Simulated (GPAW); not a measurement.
## Dielectric function and optical constants of TlBr

Aim: the dielectric function of TlBr, and the optical constants that follow from it.

Calculated with GPAW 26.7.0; DFT, PBE, plane-wave PAW (GPAW data sets), scalar-relativistic, RPA, optical limit.

**1. The starting structure**

The structure is cubic, space group Pm-3m (No. 221). The conventional cell has a = 3.980 Å, b = 3.980 Å, c = 3.980 Å, α = 90.00°, β = 90.00°, γ = 90.00°. Nearest to Tl lie 8 Br at 3.45 Å. Nearest to Br lie 8 Tl at 3.45 Å. Farther neighbours and most contacts between anions are not listed.

Coordinates:

```
Tl Br
1.0
     3.98000    0.00000    0.00000
     0.00000    3.98000    0.00000
     0.00000    0.00000    3.98000
Tl Br
1 1
Direct
  0.00000 0.00000 0.00000
  0.50000 0.50000 0.50000
```

**2. Bands for the response**

At the fixed density, many empty bands are solved on the mesh of the response, since the spectrum sums over them.

This step: DFT, PBE, plane-wave PAW (GPAW data sets), scalar-relativistic, bands at fixed density (GPAW 26.7.0).

The input, nscf.py:

```python
from ase.dft.bandgap import bandgap
from gpaw import GPAW, FermiDirac

calc = GPAW('gs.gpw').fixed_density(kpts={'size': (9, 9, 9), 'gamma': True}, nbands=63, convergence={'bands': 57},
                                    occupations=FermiDirac(0.001), txt='nscf.txt')
print('gap (eV)', bandgap(calc, output=None)[0])
print('direct gap (eV)', bandgap(calc, direct=True, output=None)[0])
print('top band over the Fermi level (eV)', min(calc.get_eigenvalues(kpt=k)[56] for k in range(len(calc.get_ibz_k_points()))) - calc.get_fermi_level())
calc.write('full.gpw', mode='all')
```

The run is started by

```
$ OMP_NUM_THREADS=1 python nscf.py
```

Numbers of over 12 decimals in the logs are rounded to 6 here.

Output:

```text
Diagonalizing LCAO Hamiltonian
Converting LCAO to pw mode
convergence criteria:
- Maximum integral of absolute [eigenst]ate change: 4e-08 eV^2 / valence electron
maximum number of iterations: 150

SCF iterations
|iter     |      energy | eigst |  dens |
|iter:   1||             | +3.91 |       |
|iter:   2||             | +2.66 |       |
|iter:   3||             | +1.54 |       |
|iter:   4||             | +0.20 |       |
|iter:   5||             | -0.78 |       |
|iter:   6||             | -1.84 |       |
|iter:   7||             | -2.64 |       |
|iter:   8||             | -3.62 |       |
|iter:   9||             | -4.38 |       |
|iter:  10||             | -5.30 |       |
|iter:  11||             | -6.07 |       |
|iter:  12||             | -6.78 |       |
|iter:  13||             | -7.19 |       |
|iter:  14||             | -7.49c|       |
SCF steps: 14
  __  _  _
 | _ |_)|_||  |
 |__||  | ||/\| - 26.7.0

Versions:
  Python: 3.12.14
  ASE:    3.29.0
  Numpy:  2.5.5
  Scipy:  1.18.1
  Libxc:  7.0.0

Input parameters:
  mode=PW(ecut=500.0),
  convergence={'bands': 57},
  gpts=array([21, 21, 21]),
  kpts=MonkhorstPack(size=(9, 9, 9), gamma=True),
  maxiter=150,
  nbands=63,
  occupations=Occupations(name='fermi-dirac', width=0.001, fixmagmom=False),
  parallel={},
  xc=XC(name='PBE')

--- standard output ---
gap (eV) 2.091074
direct gap (eV) 2.091074
top band over the Fermi level (eV) 41.288558
```

Elapsed: 76 s, on 1 thread of Arm Neoverse V2, shared host; peak memory 0.21 GiB.

This step gave:

| Property | Result |
| --- | --- |
| gap on the k-mesh | 2.091 eV |
| direct gap on the mesh | 2.091 eV |

**3. Dielectric function, RPA**

Local fields let the induced charge screen the field inside the cell, which as a rule lowers ε, most along directions where the density is uneven.

This step: DFT, PBE, plane-wave PAW (GPAW data sets), scalar-relativistic, RPA, optical limit (GPAW 26.7.0).

The input, df.py:

```python
from gpaw.response.df import DielectricFunction

df = DielectricFunction('full.gpw', frequencies={'type': 'nonlinear', 'domega0': 0.03, 'omega2': 8},
                        ecut=50,
                        eta=0.15,
                        nbands=57,
                        txt='df.txt')
for direction in ['x']:
    df.get_dielectric_function(xc='RPA', direction=direction, filename=f'df_{direction}.csv')
```

The run is started by

```
$ OMP_NUM_THREADS=1 python df.py
```

Output:

```text
Using integrator: PointIntegrator
NonLinearFrequencyDescriptor(from 0.000 to 59.487 eV, 487 points)
Nonperiodic BCs:  [False False False]
Using integrator: PointIntegrator
NonLinearFrequencyDescriptor(from 0.000 to 59.487 eV, 487 points)
Nonperiodic BCs:  [False False False]

Calculating chi0 body with:
    Ground state adapter containing:
    Number of spins: 1
    Number of kpoints: 729
    Number of irreducible kpoints: 35
    Number of completely occupied states: 10
    Number of partially occupied states: 10

    Linear response parametrization:
    q_c: [0.0, 0.0, 0.0]
    Number of frequency points: 487
    Planewave cutoff: 50.0
    Number of bands: 57
    Number of planewaves: 57
    Broadening (eta): 0.15

Integrating chi0 body.

Symmetries of q_c:
    Direct symmetries (Uq -> q): 48
    Indirect symmetries (TUq -> q): 0
In total 48 allowed symmetries.

35 groups of equivalent kpoints. 95.198903% reduction.

Integral kind: spectral function

Calculating chi0 optical extensions with:
    Ground state adapter containing:
    Number of spins: 1
    Number of kpoints: 729
    Number of irreducible kpoints: 35
    Number of completely occupied states: 10
    Number of partially occupied states: 10

    Linear response parametrization:
    Number of frequency points: 487
    Planewave cutoff: 50.0
    Number of bands: 57
    Number of planewaves: 57
    Broadening (eta): 0.15
Integrating chi0 head and wings.

Symmetries of q_c:
    Direct symmetries (Uq -> q): 48
    Indirect symmetries (TUq -> q): 0
In total 48 allowed symmetries.

35 groups of equivalent kpoints. 95.198903% reduction.

Integral kind: spectral function wings
```

Elapsed: 9.9 s, on 1 thread; peak memory 0.29 GiB.

This step gave:

```
electronic dielectric constant ε∞, mean over x, y and z (by symmetry where fewer were run) : 5.638
main peak of Im epsilon, first axis                                                        : 4.834 eV
```

Some rows of df_x.csv (energy; Re and Im without local fields; Re and Im with them):

```text
0.000000, 6.501288, -0.000000, 5.637635, -0.000000
0.429336, 6.550002, 0.034802, 5.679262, 0.029756
0.878195, 6.715244, 0.078786, 5.820706, 0.067554
1.347938, 7.058599, 0.151338, 6.115907, 0.130634
1.840057, 7.776131, 0.388982, 6.739055, 0.342144
2.356191, 8.715116, 1.007207, 7.536122, 0.890116
2.898142, 8.856402, 2.442293, 7.548820, 2.197853
3.467895, 9.793893, 4.377535, 8.220551, 3.764243
4.067647, 9.348071, 8.615869, 7.779776, 7.138374
4.699832, 6.384888, 12.592230, 5.756326, 9.771325
5.367152, -0.057911, 8.599580, 0.224064, 7.102447
6.072622, -0.976132, 5.827604, -0.516085, 4.820202
6.819608, -1.035932, 3.913138, -0.795160, 3.379434
7.611886, -0.884646, 2.460575, -0.981472, 2.093457
8.453705, 0.155957, 3.157686, 0.752074, 2.073748
9.349861, 0.398792, 2.943573, 0.627345, 1.874329
10.305790, -0.979696, 1.538250, -0.574581, 1.586088
11.327680, 0.070964, 1.372739, 0.339414, 1.154451
12.422601, 0.431840, 1.374562, 0.567420, 0.907420
13.598673, -0.037175, 1.869014, 0.689173, 1.394429
```

Values under the direct gap are tails of Lorentzian lines. Im ε, E ∥ x against photon energy; read off at these points:

photon energy (eV), Im ε, E ∥ x and a bar:
```
     0.00        0.0 
     0.50        0.0 
     1.00        0.1 
     1.50        0.2 
     2.00        0.6 ##
     2.50        1.6 ####
     3.00        2.5 #######
     3.50        3.9 ###########
     4.00        6.5 ##################
     4.50        7.7 #####################
     4.84       10.9 ##############################
     5.00        9.7 ###########################
     5.50        7.0 ###################
     6.00        4.6 #############
     6.50        3.9 ###########
     7.00        3.3 #########
     7.50        2.3 ######
     8.00        1.3 ###
     8.50        2.2 ######
     9.00        1.9 #####
     9.50        2.3 ######
    10.00        2.1 ######
    10.50        1.0 ###
    11.00        1.2 ###
    11.50        1.2 ###
    12.00        0.9 ###
    12.50        0.9 ###
    13.00        0.9 ###
    13.50        1.3 ####
```

Table of Re ε, E ∥ x by photon energy:

```tsv
photon energy (eV)	Re ε, E ∥ x
0.0	5.64
0.5	5.69
1.0	5.88
1.5	6.26
2.0	6.99
2.5	7.97
3.0	7.85
3.5	8.19
4.0	8.25
4.5	5.80
5.0	0.729
5.5	-0.709
6.0	-0.431
6.5	-0.121
7.0	-0.434
7.5	-1.03
8.0	-0.0907
8.5	0.665
9.0	0.419
9.5	0.570
10.0	0.145
10.5	-0.224
11.0	0.284
11.5	0.438
12.0	0.217
12.5	0.590
13.0	0.645
13.5	0.786
```

Values under the direct gap are tails of Lorentzian lines. The Im ε, E ∥ x by photon energy; read off at these points:

```tsv
photon energy (eV)	without local fields	with local fields
0.00	0	0
0.50	0.0410	0.0350
1.00	0.0937	0.0805
1.50	0.190	0.165
2.00	0.702	0.625
2.50	1.80	1.60
3.00	2.79	2.48
3.50	4.59	3.94
4.00	7.89	6.53
4.50	9.75	7.74
4.79	13.5	10.8
4.84	13.4	10.9
5.00	11.5	9.71
5.50	8.16	7.03
6.00	5.65	4.60
6.50	4.83	3.93
7.00	3.95	3.31
7.50	2.65	2.32
8.00	1.94	1.26
8.50	3.02	2.15
9.00	2.61	1.89
9.50	3.29	2.29
10.00	2.53	2.07
10.50	1.13	1.05
11.00	1.47	1.20
11.50	1.33	1.23
12.00	1.32	0.939
12.50	1.41	0.949
13.00	1.36	0.938
13.50	1.95	1.31
```

The loss function −Im 1/ε at q → 0, E ∥ x has structure finer than the step of the table below, so its rows give means over 0.5 eV, whole bins alone (the curve runs from 0 to 14.0 eV). Peaks (eV: height): 8.09: 0.808, 10.59: 1.01, 12.02: 1.02.

Values under the direct gap are tails of Lorentzian lines. The loss function −Im 1/ε at q → 0, E ∥ x by energy loss; means over each step:

```tsv
energy loss (eV)	loss function −Im 1/ε at q → 0, E ∥ x
0.5	0.00109
1.0	0.00235
1.5	0.00434
2.0	0.0120
2.5	0.0254
3.0	0.0393
3.5	0.0480
4.0	0.0617
4.5	0.0798
5.0	0.104
5.5	0.149
6.0	0.208
6.5	0.257
7.0	0.287
7.5	0.362
8.0	0.693
8.5	0.457
9.0	0.511
9.5	0.447
10.0	0.491
10.5	0.814
11.0	0.799
11.5	0.743
12.0	0.943
12.5	0.792
13.0	0.696
13.5	0.578
```

Table of refractive index n and extinction k by photon energy:

```tsv
photon energy (eV)	n	k
0.0	2.37	0
0.5	2.39	0.00734
1.0	2.42	0.0166
1.5	2.50	0.0329
2.0	2.65	0.118
2.5	2.84	0.282
3.0	2.84	0.437
3.5	2.94	0.671
4.0	3.06	1.07
4.5	2.78	1.39
5.0	2.29	2.12
5.5	1.78	1.97
6.0	1.45	1.59
6.5	1.38	1.42
7.0	1.21	1.37
7.5	0.869	1.34
8.0	0.767	0.824
8.5	1.21	0.891
9.0	1.09	0.871
9.5	1.21	0.946
10.0	1.05	0.981
10.5	0.651	0.803
11.0	0.871	0.689
11.5	0.933	0.657
12.0	0.769	0.611
12.5	0.924	0.513
13.0	0.944	0.497
13.5	1.08	0.610
```

From ε follow the optical constants at some laser and lamp lines:

```tsv
wavelength (nm)	n	k	R (%)	1/α
1550	2.41	0.012	17.0	9.9 µm
1064	2.45	0.021	17.6	4.1 µm
633	2.64	0.100	20.3	502 nm
532	2.73	0.153	21.7	276 nm
450	2.75	0.385	22.5	93 nm
248	2.29	2.123	40.3	9.3 nm
193	1.31	1.382	27.7	11 nm
```

Below the direct gap, k and the depth come from the tails of the Lorentzian lines, not from transitions.

**4. Outcome**

| Property | Result |
| --- | --- |
| electronic dielectric constant ε∞, mean over x, y and z (by symmetry where fewer were run) (RPA) | 5.64 |
| main peak of Im epsilon, first axis | 4.83 eV |

In words: At this level (PBE, RPA) TlBr has ε∞ = 5.64 and n = 2.41 at 1550 nm, and Im ε peaks at 4.8 eV. On the mesh the gap is 2.09 eV and the least direct gap 2.09 eV. Local fields change the static value along x from 6.50 to 5.64 (-13 %). Distinct maxima of Im ε, read by a parabola through the highest points, lie at 4.83 eV (11), 6.58 eV (4.1) and 9.58 eV (2.4). Excitons and phonon-assisted transitions are missing; PBE gaps are as a rule too small, which pulls the onset down and ε∞ up, while the missing spin-orbit coupling works the other way with such heavy atoms. Spin-orbit coupling is left out although heavy atoms are present. The sum runs over mesh points, so small or evenly spaced maxima can still be ripples of the mesh.

[Machine, clock and banner lines and Python warnings are left out of the logs.]

[Logs are printed without paths, hosts, clocks, repeated set-up lines and the standing remarks that a program may print on its own settings, such as how far it seeks lower states.]

[Hosts, paths, dates, database ids (printed as entryN), source tags and the programs' standing remarks are cut or masked in the printed files.]
